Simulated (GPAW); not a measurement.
Consider Na2S (Fm-3m).

```
S Na
1.0
     0.00000    3.27350    3.27350
     3.27350    0.00000    3.27350
     3.27350    3.27350    0.00000
S Na
1 2
Direct
  0.00000 0.00000 0.00000
  0.75000 0.75000 0.75000
  0.25000 0.25000 0.25000
```

Absorber: atom 1, with 8 Na at 2.83 Å (cubic, site symmetry m-3m). Method: GPAW, PBE, full core hole (charged cell), 12-atom cell with 6.5 Å between holes, 3×3×3 k points, dipole transitions, Gaussian full width 0.9 eV up to 4 eV, rising linearly to 3.5 eV at 25 eV.

The database entry behind the starting cell differs from later determinations by our own check (about 0.15 % long), so it need not match the best structure at ambient conditions.

Question: What does the S K edge look like?

Main maxima up to 24 eV above the zero (height): 2.5 eV (1.03), 4.3 eV (2.06), 10.7 eV (1.65) and 14.3 eV (1.22). A K edge sees empty p states on the absorber. The total-energy difference plus the lowest empty eigenvalue puts the zero at 2482.37 eV. One term is added: -16.94 eV, since the hole is spin-paired here and a spin-polarised one costs that much less in the free atom (computed apart). The photon energy is then 2465.43 eV. The functional and the charged cell's background leave an error of a few eV in such absolute values.

The S K spectrum (energy from the lowest empty level; intensity scaled to a mean of 1 over the first 20 eV):

| E (eV) | intensity |
| --- | --- |
| -2.0 | 0.00 |
| -1.5 | 0.00 |
| -1.0 | 0.00 |
| -0.5 | 0.00 |
| 0.0 | 0.01 |
| 0.5 | 0.07 |
| 1.0 | 0.22 |
| 1.5 | 0.44 |
| 2.0 | 0.72 |
| 2.5 | 1.03 |
| 3.0 | 0.80 |
| 3.5 | 1.24 |
| 4.0 | 1.95 |
| 4.5 | 2.03 |
| 5.0 | 1.85 |
| 5.5 | 1.27 |
| 6.0 | 0.58 |
| 6.5 | 0.35 |
| 7.0 | 0.45 |
| 7.5 | 0.58 |
| 8.0 | 0.61 |
| 8.5 | 0.71 |
| 9.0 | 0.99 |
| 9.5 | 1.30 |
| 10.0 | 1.53 |
| 10.5 | 1.64 |
| 11.0 | 1.62 |
| 11.5 | 1.42 |
| 12.0 | 1.10 |
| 12.5 | 0.87 |
| 13.0 | 0.87 |
| 13.5 | 1.03 |
| 14.0 | 1.19 |
| 14.5 | 1.22 |
| 15.0 | 1.13 |
| 15.5 | 1.04 |
| 16.0 | 1.00 |
| 16.5 | 0.99 |
| 17.0 | 0.99 |
| 17.5 | 0.98 |
| 18.0 | 0.95 |
| 18.5 | 0.92 |
| 19.0 | 0.89 |
| 19.5 | 0.87 |
| 20.0 | 0.85 |
| 20.5 | 0.83 |
| 21.0 | 0.79 |
| 21.5 | 0.74 |
| 22.0 | 0.68 |
| 22.5 | 0.62 |
| 23.0 | 0.56 |
| 23.5 | 0.51 |
| 24.0 | 0.46 |
| 24.5 | 0.43 |
| 25.0 | 0.42 |
| 25.5 | 0.44 |
| 26.0 | 0.49 |
| 26.5 | 0.56 |
| 27.0 | 0.65 |
| 27.5 | 0.74 |
| 28.0 | 0.83 |
| 28.5 | 0.91 |
| 29.0 | 0.97 |
| 29.5 | 1.02 |
| 30.0 | 1.05 |
| 30.5 | 1.06 |
| 31.0 | 1.07 |
| 31.5 | 1.06 |
| 32.0 | 1.05 |

The mesh is coarse (0.32 Å⁻¹ between points), so small maxima may be mesh ripples. Lifetime broadening is put in by hand, and intensities beyond about 20 eV depend on it and on the partial waves; weight that the partial waves miss at high energy is lost. The structure is a published determination, not relaxed.

Run times and hardware (GPAW, PBE, Na2S, cutoff 500 eV), all on 2 MPI ranks of Arm Neoverse V1, shared host:

| run | atoms | k-mesh | spectrum's k-mesh | empty bands | core hole | wall time |
| --- | --- | --- | --- | --- | --- | --- |
| SCF | 3 | 7×7×7 | – | – | – | 7.6 s |
| core-level spectrum | 12 | 3×3×3 | 3×3×3 | 169 | FCH | 1.8 min |

[Banner, clock and machine lines of the logs are left out without a mark of their own.]

[Logs are printed without paths, hosts, clocks, repeated set-up lines and the standing remarks that a program may print on its own settings, such as how far it seeks lower states.]

[Hosts, paths, dates, database ids (printed as entryN), source tags and the programs' standing remarks are cut or masked in the printed files.]

[Lists of maxima count a maximum above −3 eV only where it reaches 4 % of the highest in the window and stands out from its surroundings by 2 % of it (1.5 % where it reaches 55 %); shoulders and weaker maxima are passed over, and of the rest the first, up to two pre-edge ones and the few strongest are named.]
